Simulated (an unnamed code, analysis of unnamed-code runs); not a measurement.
**The substitutional impurity Mn_B in BP (F-43m) at charge 0**

How does the lattice of BP (F-43m) respond to Mn_B at charge 0, and which states lie at the filling edge? The model is a cell of 64 host atoms with 1 B taken out and 1 Mn put in.

Main program and level: unnamed code; plane-wave PAW DFT, PBE+U (2 eV); relaxation and single points of a defect supercell.

### Step 1. The structure

The cell holds 64 atoms: 31 B, 32 P and 1 Mn. Its edges and angles: a = 9.097 Å, b = 9.097 Å, c = 9.097 Å, α = 90.0°, β = 90.0°, γ = 90.0°. It derives from BP (space group F-43m). Nearest the centre at fractional (0.500, 0.500, 0.500): Mn57 at 0.00 Å, P31 at 1.97 Å, P53 at 1.97 Å, P8 at 1.97 Å, P46 at 1.97 Å, B28 at 3.22 Å, B19 at 3.22 Å, B12 at 3.22 Å.

Screening for the image-charge correction: ε∞ = 9.16, ε0 = 9.26, computed on the host (DFPT, PBE).

The cell's shortest repeat is 9.1 Å.

The run is spin-polarised, with the moment locked to 2 μB.

### Step 2. Geometry, PBE+U (2 eV)

Each atom starts 0.05 Å or so off its site in a random direction: a symmetric start keeps its symmetry, and would miss off-centre moves and Jahn–Teller distortions. Forces are taken at the zone centre alone. The moment is locked at 2 μB to get this spin state; other moments, where tried, are runs of their own.

Input file q0_M2.relax_smeared/input.yaml:

```yaml
crystal:
  lattice:
    - [9.09680938, 0.0, 0.0]
    - [0.0, 0.0, -9.09680938]
    - [0.0, 9.09680938, 0.0]
  atoms:
    - { symbol: B, position: [0.0, 0.0, 0.0] }
    - { symbol: B, position: [0.0, 0.25, 0.25] }
    - { symbol: B, position: [0.25, 0.0, 0.25] }
    - { symbol: B, position: [0.25, 0.25, 0.0] }
    - { symbol: P, position: [0.125, 0.125, 0.375] }
    - { symbol: P, position: [0.125, 0.375, 0.125] }
    - { symbol: P, position: [0.375, 0.125, 0.125] }
    - { symbol: P, position: [0.375, 0.375, 0.375] }
    - { symbol: B, position: [0.0, 0.0, 0.5] }
    - { symbol: B, position: [0.0, 0.25, 0.75] }
    - { symbol: B, position: [0.25, 0.0, 0.75] }
    - { symbol: B, position: [0.25, 0.25, 0.5] }
    - { symbol: P, position: [0.125, 0.125, 0.875] }
    - { symbol: P, position: [0.125, 0.375, 0.625] }
    - { symbol: P, position: [0.375, 0.125, 0.625] }
    - { symbol: P, position: [0.375, 0.375, 0.875] }
    - { symbol: B, position: [0.0, 0.5, 0.0] }
    - { symbol: B, position: [0.0, 0.75, 0.25] }
    - { symbol: B, position: [0.25, 0.5, 0.25] }
    - { symbol: B, position: [0.25, 0.75, 0.0] }
    - { symbol: P, position: [0.125, 0.625, 0.375] }
    - { symbol: P, position: [0.125, 0.875, 0.125] }
    - { symbol: P, position: [0.375, 0.625, 0.125] }
    - { symbol: P, position: [0.375, 0.875, 0.375] }
    - { symbol: B, position: [0.0, 0.5, 0.5] }
    - { symbol: B, position: [0.0, 0.75, 0.75] }
    - { symbol: B, position: [0.25, 0.5, 0.75] }
    - { symbol: B, position: [0.25, 0.75, 0.5] }
    - { symbol: P, position: [0.125, 0.625, 0.875] }
    - { symbol: P, position: [0.125, 0.875, 0.625] }
    - { symbol: P, position: [0.375, 0.625, 0.625] }
    - { symbol: P, position: [0.375, 0.875, 0.875] }
    - { symbol: B, position: [0.5, 0.0, 0.0] }
    - { symbol: B, position: [0.5, 0.25, 0.25] }
    - { symbol: B, position: [0.75, 0.0, 0.25] }
    - { symbol: B, position: [0.75, 0.25, 0.0] }
    - { symbol: P, position: [0.625, 0.125, 0.375] }
    - { symbol: P, position: [0.625, 0.375, 0.125] }
    - { symbol: P, position: [0.875, 0.125, 0.125] }
    - { symbol: P, position: [0.875, 0.375, 0.375] }
    - { symbol: B, position: [0.5, 0.0, 0.5] }
    - { symbol: B, position: [0.5, 0.25, 0.75] }
    - { symbol: B, position: [0.75, 0.0, 0.75] }
    - { symbol: B, position: [0.75, 0.25, 0.5] }
    - { symbol: P, position: [0.625, 0.125, 0.875] }
    - { symbol: P, position: [0.625, 0.375, 0.625] }
    - { symbol: P, position: [0.875, 0.125, 0.625] }
    - { symbol: P, position: [0.875, 0.375, 0.875] }
    - { symbol: B, position: [0.5, 0.5, 0.0] }
    - { symbol: B, position: [0.5, 0.75, 0.25] }
    - { symbol: B, position: [0.75, 0.5, 0.25] }
    - { symbol: B, position: [0.75, 0.75, 0.0] }
    - { symbol: P, position: [0.625, 0.625, 0.375] }
    - { symbol: P, position: [0.625, 0.875, 0.125] }
    - { symbol: P, position: [0.875, 0.625, 0.125] }
    - { symbol: P, position: [0.875, 0.875, 0.375] }
    - { symbol: Mn, position: [0.5, 0.5, 0.5], spin: 2.0 }
    - { symbol: B, position: [0.5, 0.75, 0.75] }
    - { symbol: B, position: [0.75, 0.5, 0.75] }
    - { symbol: B, position: [0.75, 0.75, 0.5] }
    - { symbol: P, position: [0.625, 0.625, 0.875] }
    - { symbol: P, position: [0.625, 0.875, 0.625] }
    - { symbol: P, position: [0.875, 0.625, 0.625] }
    - { symbol: P, position: [0.875, 0.875, 0.875] }
  host:
    repeats: [2, 2, 2]
    atoms:
      - { symbol: B, position: [0.0, 0.0, 0.0] }
      - { symbol: B, position: [0.0, 0.5, 0.5] }
      # ... 6 more atoms of the perfect host
basis:
  ecutwfc: 420
  xc_grid: 2
hamiltonian:
  xc: pbe
  hubbard: { sites: [{ species: Mn, l: d, u_eff: 2.0 }] }
kpoints:
  mp_grid: { grid: [1, 1, 1] }
magnetization:
  spin_polarized: true
  initial_magnetization: 2
  spin_locking: { lock_magnetization: hard }
scf:
  occupations: { method: fermi_dirac, width: 0.01 }
  max_iter: 100
output:
  forces: true
  charged_corrections:
    epsilon: 9.16
    static_epsilon: 9.26
    defect_position: [0.5, 0.5, 0.5]
relax:
  f_tol: 0.01
  max_steps: 80
  random_displacement: { amplitude: 0.05, seed: 6222 }
checkpoint:
  write: "../q0_M2.relax_smeared.run"
  compress: false
  write_wavefunctions: true
  write_every: 100000
```

Launch:

```console
$ dft run input.yaml --threads 4 --pin off --max-ram 7536MiB --backend cpu --events-out ev --progress --plain --runs-dir out
```

Numbers of over 12 decimals in the logs are rounded to 6 here.

Output:

```text
[... repeated set-up lines and file paths are left out, and long positions are rounded to six places ...]
B: projections on atomic orbitals take those of the free atom [He] 2s2 2p1, of charge +0.00 (hamiltonian.pseudopotentials.projection_atoms); the dataset's partial waves leave at most 3.0e-9 of an orbital's norm unspanned inside its sphere
P: projections on atomic orbitals take those of the free atom [Ne] 3s2 3p3, of charge +0.00 (hamiltonian.pseudopotentials.projection_atoms); the dataset's partial waves leave at most 1.0e-7 of an orbital's norm unspanned inside its sphere
Mn: projections on atomic orbitals take those of the free atom [Ne] 3s2 3p6 3d5 4s2, of charge +0.00 (hamiltonian.pseudopotentials.projection_atoms); the dataset's partial waves leave at most 9.0e-7 of an orbital's norm unspanned inside its sphere
Engine: dft, aarch64-unknown-linux-gnu
Pseudopotentials: kind: paw
Pseudopotential: B, paw, valence charge 3, recommended cutoff 420 eV (normal), B.paw
Pseudopotential: P, paw, valence charge 5, recommended cutoff 420 eV (normal), P.paw
Pseudopotential: Mn, paw, valence charge 15, recommended cutoff 420 eV (normal), Mn.paw
Functional definition: PBE
  parameter kappa = 0.804
  parameter beta = 0.066725
  exchange = pbe_x(kappa = kappa, mu = beta*pi^2/3)
  correlation = pbe_c(beta = beta)
Crystal: 64 atoms, lattice volume = 752.779 Å³
Basis set: ecut = 420 eV, 14771 PW (Γ), exchange–correlation on 128×128×128 points (8 copies of the dense FFT grid, shifted against one another)
Bands: 199, of which v1, the nominal top of the filled ones, is band 134 counted from 1 (133 counted from 0)
Symmetry: 1 space group operations
k-points: 1
Non-local potential: B, projectors of the file, l = 0: 2, l = 1: 2, l = 2: 1
Non-local potential: P, projectors of the file, l = 0: 2, l = 1: 2, l = 2: 2
Non-local potential: Mn, projectors of the file, l = 0: 3, l = 1: 2, l = 2: 3, l = 3: 1
PAW form: soft (Blöchl's): semilocal exchange-correlation on the pseudo side does not see the compensation charge
PAW one-centre angular grid: B, 110 points (default); XC on 64 Gauss nodes
PAW one-centre angular grid: P, 110 points (default); XC on 64 Gauss nodes
PAW one-centre angular grid: Mn, 590 points (default); XC on 64 Gauss nodes
Initial density: superposition of atomic densities (chi_scale 0.1, normalization cell, long waves kept (reshape's long-wave potential 0.22 eV rms))
Starting moments: Σ|m| = 2 μB on 1 of 64 sites
Initial wavefunctions: pseudopotential atomic-orbital guess
Functional: x = pbe(κ = 0.804, μ = 0.219515), c = pbe(β = 0.066725)
SCF iter   1: F=—  HF=-32965.263840 eV  |F-HF|=—  |Δ(HF+E_count)|=         —  Δρ=8.54e-2 (↑5.77e-2 ↓8.54e-2)  dr2=2.45e2  dr2_m=2.34e0  M=2.000 μB ∫|m|=2.057 μB  β_m=0.30  ethr=3.10e-3  ⟨swp⟩=7.5  Hψ=1956  notcnv=0  defer=50
preconditioner: auto → Resta (q_TF=auto, 2.297 Å⁻¹)  ε∞=5.1  [insulator: Δε(μ)=0.120 eV  Ē_g=10.749 eV  σ=0.010 eV  W_gap=1.00  n_scr=170 (ndim 8)  ℏωp=21.8 eV  f_vac=0.000  D(μ)=0.53/eV (n_scr^D=0)  ε∞_Penn≈5.1]
spin=Collinear: Resta preconditioning applied to the charge; magnetization (m = ρ↑ − ρ↓) channel mixes plain (no charge-response kernel on spin).
SCF iter   2: F=—  HF=-32945.724578 eV  |F-HF|=—  |Δ(HF+E_count)|=    1.95e1  Δρ=7.19e-2 (↑7.19e-2 ↓5.43e-2)  dr2=1.31e2  dr2_m=7.90e-1  M=2.000 μB ∫|m|=2.203 μB  β_m=0.26  ethr=3.10e-3  ⟨swp⟩=4.5  Hψ=940  notcnv=0  defer=108
SCF iter   3: F=—  HF=-32935.204518 eV  |F-HF|=—  |Δ(HF+E_count)|=    1.05e1  Δρ=3.11e-2 (↑2.73e-2 ↓3.11e-2)  dr2=3.53e1  dr2_m=3.31e-1  M=2.000 μB ∫|m|=2.241 μB  β_m=0.32  ethr=3.10e-3  ⟨swp⟩=5.0  Hψ=791  notcnv=0  defer=106
SCF iter   4: F=—  HF=-32928.207197 eV  |F-HF|=—  |Δ(HF+E_count)|=    7.00e0  Δρ=1.29e-2 (↑1.29e-2 ↓1.21e-2)  dr2=4.62e0  dr2_m=7.91e-2  M=2.000 μB ∫|m|=2.405 μB  β_m=0.39  ethr=3.10e-3  ⟨swp⟩=3.0  Hψ=649  notcnv=0  defer=114
SCF iter   5: F=—  HF=-32927.246614 eV  |F-HF|=—  |Δ(HF+E_count)|=   9.61e-1  Δρ=1.06e-2 (↑7.35e-3 ↓1.06e-2)  dr2=4.06e0  dr2_m=7.53e-2  M=2.000 μB ∫|m|=2.441 μB  β_m=0.65  ethr=1.72e-3  ⟨swp⟩=4.0  Hψ=658  notcnv=0  defer=114
SCF iter   6: F=—  HF=-32927.250043 eV  |F-HF|=—  |Δ(HF+E_count)|=   3.43e-3  Δρ=2.96e-3 (↑1.91e-3 ↓2.96e-3)  dr2=1.51e-1  dr2_m=1.72e-2  M=2.000 μB ∫|m|=2.459 μB  β_m=0.74  ethr=1.52e-3  ⟨swp⟩=2.5  Hψ=436  notcnv=0  defer=114
SCF iter   7: F=—  HF=-32927.315530 eV  |F-HF|=—  |Δ(HF+E_count)|=   6.55e-2  Δρ=1.03e-3 (↑6.01e-4 ↓1.03e-3)  dr2=1.40e-2  dr2_m=1.36e-3  M=2.000 μB ∫|m|=2.470 μB  β_m=0.86  ethr=5.63e-5  ⟨swp⟩=3.5  Hψ=673  notcnv=0  defer=114
SCF iter   8: F=—  HF=-32927.324954 eV  |F-HF|=—  |Δ(HF+E_count)|=   9.42e-3  Δρ=4.25e-4 (↑4.25e-4 ↓3.87e-4)  dr2=2.97e-3  dr2_m=4.23e-4  M=2.000 μB ∫|m|=2.460 μB  β_m=0.93  ethr=5.22e-6  ⟨swp⟩=3.5  Hψ=591  notcnv=0  defer=114
SCF iter   9: F=—  HF=-32927.327035 eV  |F-HF|=—  |Δ(HF+E_count)|=   2.08e-3  Δρ=3.95e-4 (↑2.52e-4 ↓3.95e-4)  dr2=3.08e-3  dr2_m=1.31e-4  M=2.000 μB ∫|m|=2.458 μB  β_m=0.96  ethr=1.11e-6  ⟨swp⟩=3.0  Hψ=580  notcnv=0  defer=114
SCF iter  10: F=—  HF=-32927.327322 eV  |F-HF|=—  |Δ(HF+E_count)|=   2.88e-4  Δρ=1.96e-4 (↑7.15e-5 ↓1.96e-4)  dr2=6.29e-4  dr2_m=7.03e-5  M=2.000 μB ∫|m|=2.459 μB  β_m=0.98  ethr=1.11e-6  ⟨swp⟩=2.5  Hψ=572  notcnv=0  defer=114
SCF iter  11: F=—  HF=-32927.327705 eV  |F-HF|=—  |Δ(HF+E_count)|=   3.83e-4  Δρ=1.55e-4 (↑7.00e-5 ↓1.55e-4)  dr2=2.19e-4  dr2_m=4.24e-5  M=2.000 μB ∫|m|=2.459 μB  β_m=0.99  ethr=2.35e-7  ⟨swp⟩=2.0  Hψ=619  notcnv=0  defer=114
SCF iter  12: F=—  HF=-32927.328159 eV  |F-HF|=—  |Δ(HF+E_count)|=   4.53e-4  Δρ=1.35e-4 (↑3.26e-5 ↓1.35e-4)  dr2=5.98e-5  dr2_m=4.01e-5  M=2.000 μB ∫|m|=2.459 μB  β_m=1.00  ethr=8.18e-8  ⟨swp⟩=3.0  Hψ=625  notcnv=0  defer=114
SCF iter  13: F=—  HF=-32927.328371 eV  |F-HF|=—  |Δ(HF+E_count)|=   2.12e-4  Δρ=1.32e-4 (↑5.06e-5 ↓1.32e-4)  dr2=1.08e-4  dr2_m=3.43e-5  M=2.000 μB ∫|m|=2.458 μB  β_m=0.99  ethr=2.23e-8  ⟨swp⟩=2.5  Hψ=640  notcnv=0  defer=114
SCF iter  14: F=—  HF=-32927.328820 eV  |F-HF|=—  |Δ(HF+E_count)|=   4.50e-4  Δρ=1.15e-4 (↑3.43e-5 ↓1.15e-4)  dr2=5.39e-5  dr2_m=2.81e-5  M=2.000 μB ∫|m|=2.455 μB  β_m=0.21  ethr=2.23e-8  ⟨swp⟩=4.0  Hψ=839  notcnv=0  defer=114
SCF iter  15: F=—  HF=-32927.328994 eV  |F-HF|=—  |Δ(HF+E_count)|=   1.74e-4  Δρ=1.06e-4 (↑2.29e-5 ↓1.06e-4)  dr2=2.68e-5  dr2_m=2.52e-5  M=2.000 μB ∫|m|=2.454 μB  β_m=0.24  ethr=2.01e-8  ⟨swp⟩=3.0  Hψ=586  notcnv=0  defer=114
SCF iter  16: F=—  HF=-32927.329380 eV  |F-HF|=—  |Δ(HF+E_count)|=   3.86e-4  Δρ=9.04e-5 (↑2.15e-5 ↓9.04e-5)  dr2=1.79e-5  dr2_m=1.95e-5  M=2.000 μB ∫|m|=2.451 μB  β_m=1.00  ethr=1.00e-8  ⟨swp⟩=3.5  Hψ=837  notcnv=0  defer=114
[...]
relax step  11: F+E_penalty+E_count = -32930.78207437 eV  Δ(F+E_penalty+E_count) = -3.114e-3 eV  max|allowed force component| = 5.465e-2 eV/Å  Δτ_max = 0.0467 Å  (13 SCF iters, dr2 threshold 4.42e-6 eV, accepted)
relax step  12: F+E_penalty+E_count = -32930.78211017 eV  Δ(F+E_penalty+E_count) = -3.580e-5 eV  max|allowed force component| = 5.473e-2 eV/Å  Δτ_max = 0.0005 Å  (4 SCF iters, dr2 threshold 2.02e-6 eV, accepted)
relax step  13: F+E_penalty+E_count = -32930.78123114 eV  Δ(F+E_penalty+E_count) = +8.790e-4 eV  max|allowed force component| = 5.885e-2 eV/Å  Δτ_max = 0.0285 Å  (12 SCF iters, dr2 threshold 2.02e-6 eV, rejected (line search))
relax step  14: F+E_penalty+E_count = -32930.78151646 eV  Δ(F+E_penalty+E_count) = +5.937e-4 eV  max|allowed force component| = 5.041e-2 eV/Å  Δτ_max = 0.0133 Å  (13 SCF iters, rejected (line search))
relax step  15: F+E_penalty+E_count = -32930.78299456 eV  Δ(F+E_penalty+E_count) = -8.844e-4 eV  max|allowed force component| = 1.215e-2 eV/Å  Δτ_max = 0.0067 Å  (12 SCF iters, accepted)
SCF iter   1: F=—  HF=-32930.782271 eV  |F-HF|=—  |Δ(HF+E_count)|=         —  Δρ=2.09e-4 (↑1.41e-4 ↓2.09e-4)  dr2=3.34e-4  dr2_m=9.40e-5  M=2.000 μB ∫|m|=3.002 μB  β_m=0.30  ethr=1.48e-6  ⟨swp⟩=6.0  Hψ=1117  notcnv=0  defer=104
SCF iter   2: F=—  HF=-32930.783049 eV  |F-HF|=—  |Δ(HF+E_count)|=   7.78e-4  Δρ=1.45e-4 (↑9.82e-5 ↓1.45e-4)  dr2=1.42e-4  dr2_m=4.76e-5  M=2.000 μB ∫|m|=3.002 μB  β_m=0.60  ethr=1.25e-7  ⟨swp⟩=2.0  Hψ=592  notcnv=0  defer=104
SCF iter   3: F=—  HF=-32930.783143 eV  |F-HF|=—  |Δ(HF+E_count)|=   9.35e-5  Δρ=1.69e-4 (↑1.69e-4 ↓1.41e-4)  dr2=8.96e-4  dr2_m=3.89e-6  M=2.000 μB ∫|m|=3.001 μB  β_m=0.39  ethr=5.31e-8  ⟨swp⟩=2.5  Hψ=571  notcnv=0  defer=104  recentre
SCF iter   4: F=—  HF=-32930.783084 eV  |F-HF|=—  |Δ(HF+E_count)|=   5.93e-5  Δρ=2.30e-5 (↑1.81e-5 ↓2.30e-5)  dr2=8.26e-6  dr2_m=1.16e-6  M=2.000 μB ∫|m|=3.002 μB  β_m=0.58  ethr=5.31e-8  ⟨swp⟩=2.5  Hψ=569  notcnv=0  defer=104
SCF iter   5: F=—  HF=-32930.783086 eV  |F-HF|=—  |Δ(HF+E_count)|=   2.20e-6  Δρ=6.90e-6 (↑6.90e-6 ↓6.48e-6)  dr2=2.45e-7  dr2_m=2.36e-7  M=2.000 μB ∫|m|=3.003 μB  β_m=0.79  ethr=3.08e-9  ⟨swp⟩=2.5  Hψ=554  notcnv=0  defer=104
SCF iter   6: F=—  HF=-32930.783086 eV  |F-HF|=—  |Δ(HF+E_count)|=   4.58e-7  Δρ=5.44e-6 (↑5.44e-6 ↓2.64e-6)  dr2=1.85e-7  dr2_m=8.12e-8  M=2.000 μB ∫|m|=3.003 μB  β_m=0.90  ethr=3.73e-11  ⟨swp⟩=5.0  Hψ=1219  notcnv=0
iter 7 did not close the SCF: its close was put off for a magnetic moment that had not settled (scf_convergence_deferred on its scf_iter line)
SCF iter   7: F=-32930.783086 eV  HF=-32930.783087 eV  |F-HF|=6.32e-8  |Δ(HF+E_count)|=   1.64e-7  Δρ=3.05e-6 (↑8.91e-7 ↓3.05e-6)  dr2=8.95e-8  dr2_m=1.39e-8  M=2.000 μB ∫|m|=3.003 μB  β_m=0.95  ethr=3.73e-11  ⟨swp⟩=2.5  Hψ=1233  notcnv=0
SCF iter   8: F=-32930.783087 eV  HF=-32930.783087 eV  |F-HF|=5.86e-9  |Δ(HF+E_count)|=   3.68e-8  Δρ=1.44e-6 (↑8.77e-7 ↓1.44e-6)  dr2=8.52e-9  dr2_m=6.24e-9  M=2.000 μB ∫|m|=3.003 μB  ethr=3.34e-11  ⟨swp⟩=2.0  Hψ=1228  notcnv=0
SCF 16 converged in 8 iterations: F = -32930.783087 eV  dr2 = 8.52e-9
relax step  16: F+E_penalty+E_count = -32930.78308658 eV  Δ(F+E_penalty+E_count) = -9.202e-5 eV  max|allowed force component| = 4.717e-3 eV/Å  Δτ_max = 0.0042 Å  (8 SCF iters, accepted)
NSCF: frozen V_eff on 1 k-points
the band table was solved once a step of the walk had ended and its energy, with any forces and stress, was formed, with the checks that follow a solve (1571 applications of the Hamiltonian). They found nothing against the state; [...]
SCF converged after 8 iterations
Stability checked in part: among states of this total moment the steps that led to this state did not find it unstable. No probe was made; neither looks for a lower state of another moment (fixed_total_moment; see scf.lower_state_search)
Magnetization: 2.0000 μB (135.0000 up, 133.0000 down)
Absolute magnetization: 3.0116 μB (∫|ρ↑−ρ↓|, with the PAW one-centre terms)
Spin contamination: 0.2145 ħ² per cell (⟨S²⟩ above its minimum at these occupations)
Per-site moments (μB) at R_I (Å): [(0.000187593, 0.812816), (-0.00204318, 0.811848), (-0.00146734, 0.811144), [... 61 left out ...]
Free energy (F): -32930.783087 eV
Harris-Foulkes:  -32930.783087 eV  (|F-HF|=5.86e-9)
Internal energy: -32930.783087 eV  (E = F + TS)
E sigma→0 (E₀):  -32930.783087 eV
Fermi energy:    10.322414 (↑ 10.428140, ↓ 9.914869) eV
--- Per-component energies (eV) ---
  E_band       = 433.398257
  E_kinetic    = 4181.196783
  E_local      = -5396.173525  (includes V_loc(G=0)·N_el)
  E_nonlocal   = 1670.889421
  E_hartree    = 1968.428457
  E_xc         = -3121.763397
  E_vxc        = -3330.313016  (∫ρ·V_xc dr)
  E_hubbard    = 1.607182  (on-site DFT+U / exact-exchange correction)
  E_vhub       = -2.799683  (the Hubbard potential's part of the band-sum identity)
  E_paw        = -21958.668060  (= ΣΔE_a)
  E_vpaw       = -626.255865  (= ΣTr[D̂ρ^β])
  E_aug_tail   = 0.000002  (compensation charges beyond the density's cutoff)
  E_ewald      = -10276.299949
  E_smearing   = -0.000000  (= −TS)
  E_closure    = 0.000000  (closes the sum)
  Σ components = -32930.783087   (vs F -32930.783087, Δ=0.00e0)
--- Forces (eV/Å), atoms counted from 1 ---
  atom   1  B      0.00070194     0.00001738    -0.00228648
  atom   2  B      0.00271907    -0.00209573     0.00020813
  [... 5 atoms left out ...]
  atom   8  P      0.00254103     0.00211952    -0.00258472
  [... 3 atoms left out ...]
  atom  12  B      0.00062137     0.00059471    -0.00081075
  [... 6 atoms left out ...]
  atom  19  B      0.00234276     0.00245334     0.00015848
  [... 7 atoms left out ...]
  atom  27  B      0.00006167     0.00125635    -0.00043963
  [... 3 atoms left out ...]
  atom  31  P     -0.00171329     0.00144861     0.00301684
  [... 10 atoms left out ...]
  atom  42  B      0.00456572     0.00122997     0.00170045
  [... 1 atom left out ...]
  atom  44  B      0.00137167     0.00142837     0.00078125
  [... 1 atom left out ...]
  atom  46  P     -0.00246664     0.00212144     0.00055713
  [... 6 atoms left out ...]
  atom  53  P     -0.00170633    -0.00260513     0.00256758
  [... 3 atoms left out ...]
  atom  57  Mn    -0.00137046    -0.00238097    -0.00091637
  [... 7 atoms left out ...]
  max |Σ_I F_I| component: 5.77e-5 eV/Å
--- Band table (eV) ---
  k-point 0 ↑: bands = ["-69.6791", "-39.0910", "-38.2446", "-38.1514", [... 191 left out ...] "15.9203", "15.9494", "15.9519", "15.9772"]
  k-point 0 ↓: bands = ["-67.6564", "-36.7062", "-36.5028", "-36.3479", [... 191 left out ...] "15.9470", "15.9507", "15.9554", "16.0517"]
Occupation matrices written to <dir>
--- The result so far, ahead of a search for a lower minimum behind the relaxation; the run's own can be another ---
--- Relaxed structure (16 steps of the walk, 14 accepted, 0 SCFs on fresh bases) ---
  F+E_penalty+E_count = -32930.78308658 eV   max|allowed force component| = 4.717e-3 eV/Å
  atoms:
    - { symbol: B, position: [-0.000792, -1.5571115102213794e-6, -0.000812] }
    - { symbol: B, position: [-0.000857, 0.250128, 0.249664] }
    [... 5 atoms left out ...]
    - { symbol: P, position: [0.363716, 0.368536, 0.362372] }
    [... 3 atoms left out ...]
    - { symbol: B, position: [0.248772, 0.248997, 0.500128] }
    [... 6 atoms left out ...]
    - { symbol: B, position: [0.245985, 0.500091, 0.245166] }
    [... 7 atoms left out ...]
    - { symbol: B, position: [0.247924, 0.499490, 0.751288] }
    [... 3 atoms left out ...]
    - { symbol: P, position: [0.365262, 0.633945, 0.630497] }
    [... 10 atoms left out ...]
    - { symbol: B, position: [0.498829, 0.243560, 0.756511] }
    [... 1 atom left out ...]
    - { symbol: B, position: [0.753766, 0.245472, 0.497973] }
    [... 1 atom left out ...]
    - { symbol: P, position: [0.645286, 0.354104, 0.647522] }
    [... 6 atoms left out ...]
    - { symbol: P, position: [0.630695, 0.635318, 0.362550] }
    [... 3 atoms left out ...]
    - { symbol: Mn, position: [0.509573, 0.489437, 0.506955] }
    [... 71 atoms left out ...]
```

It took 2.5 min on 4 threads of Arm Neoverse V2, shared host; peak memory 1.3 GiB; 9.5 min of CPU time.

Step by step:

| step | energy less that of the first step (eV) | largest force component (eV/Å) |
| --- | --- | --- |
| 1 | 0.0000 | 3.1531 |
| 2 | -2.9801 | 0.9454 |
| 3 | -3.2490 | 0.8448 |
| 4 | -3.4407 | 0.0883 |
| 5 | -3.4451 | 0.0312 |
| 6 | -3.4455 | 0.0168 |
| 7 | -3.4461 | 0.0264 |
| 8 | -3.4465 | 0.0257 |
| 9 | -3.4477 | 0.0664 |
| 10 | -3.4488 | 0.0665 |
| 11 | -3.4520 | 0.0546 |
| 12 | -3.4520 | 0.0547 |
| 13 | -3.4511 | 0.0588 |
| 14 | -3.4514 | 0.0504 |
| 15 | -3.4529 | 0.0121 |
| 16 | -3.4530 | 0.0047 |

Relaxation steps 13, 14 were tried and not accepted.

The atoms that moved most (Å, from the sites as typed, ahead of the random displacement, the mean shift of all atoms taken out):

| atom | dx | dy | dz | length |
| --- | --- | --- | --- | --- |
| P46 | 0.186 | 0.209 | 0.184 | 0.335 |
| P8 | -0.101 | -0.111 | 0.053 | 0.159 |
| P53 | 0.053 | -0.110 | -0.100 | 0.157 |
| Mn57 | 0.089 | 0.067 | 0.090 | 0.143 |
| P31 | -0.087 | 0.054 | -0.087 | 0.134 |
| B59 | 0.054 | 0.064 | -0.009 | 0.084 |
| B42 | -0.009 | 0.063 | 0.053 | 0.083 |
| B19 | -0.035 | -0.040 | -0.006 | 0.054 |

The largest force component ends at 0.0047 eV/Å, within the tolerance of 0.01 eV/Å. The energy fell by 3.45 eV, counted from the randomly displaced start.

Neighbours of Mn57 at the end:

| atom | distance (Å) |
| --- | --- |
| P46 | 2.162 |
| P8 | 2.168 |
| P53 | 2.168 |
| P31 | 2.171 |
| B44 | 3.141 |
| B42 | 3.188 |
| B59 | 3.191 |
| B12 | 3.227 |
| B60 | 3.230 |
| B34 | 3.233 |
| B51 | 3.234 |
| B27 | 3.258 |
| B58 | 3.259 |

(Part 1 of 3 ends here.)

[Logs are printed without paths, hosts, clocks, repeated set-up lines and the standing remarks that a program may print on its own settings, such as how far it seeks lower states.]

[Hosts, paths, dates, database ids (printed as entryN), source tags and the programs' standing remarks are cut or masked in the printed files.]

[A defect's name tells the site on which it was built; relaxed atoms can leave that site.]

[For some hosts the program warned that the k-mesh of the response run may be too coarse for force constants and the static dielectric constant; such warnings are not shown here.]
